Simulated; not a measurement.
In doubt: one-shot GW on d or f shells is unsure, so the values of those runs are not to be relied on.

Rows from a G0W0 calculation on GaCuSe2 (I-42d) (G0W0 on PBE, plane waves, PAW; PAW set soft_1; 4×4×4 mesh, 170 empty bands, screening to 57 eV, PAW set soft_1 files), in eV. Spin-orbit coupling is left out.

```csv
row,k,band,start,Σx,Σc at the solution,Vxc
A,Γ,c2,10.445,-9.614,-3.224,-12.903
B,Γ,c1,8.772,-11.193,-3.218,-14.892
C,Γ,v1,8.541,-31.690,4.615,-26.751
D,Γ,v2,8.412,-31.255,4.522,-26.413
```

Q: Give the quasiparticle energies and the shift of each level.

The quasiparticle equation reads E = start + Σx + Σc(E) − Vxc.

```csv
row,E (eV),shift (eV)
A,10.511,+0.066
B,9.253,+0.481
C,8.216,−0.324
D,8.093,−0.319
```

The gap over the computed points goes from 0.23 eV to 1.04 eV.

Limits: not at the basis limit; mesh may overstate the screening; d shell near the gap, gap tends to lie low; no spin-orbit coupling; coarse k mesh.

Run time: 60 s on 1 × NVIDIA H100 80GB HBM3 (shared by up to 6 runs) with 3 threads of AMD EPYC 7R13 (Zen 3), shared host (G0W0, PBE, GaCuSe2, 8 atoms, k-mesh 4×4×4, cutoff 420 eV, 170 empty bands, screening cutoff 57 eV, contour deformation).

[Paths, hosts, dates, memory and timing lines, banners, echoed tables and standing remarks are left out of the program output.]

[Logs are printed without paths, hosts, clocks, repeated set-up lines and the standing remarks that a program may print on its own settings, such as how far it seeks lower states.]

[Runs of the session that timed out or met a known fault of the program may be left out.]

[Cells called generated may have been cut or substituted from an entry of the Crystallography Open Database or the Materials Project.]

[Hosts, paths, dates, database ids (printed as entryN), source tags and the programs' standing remarks are cut or masked in the printed files.]
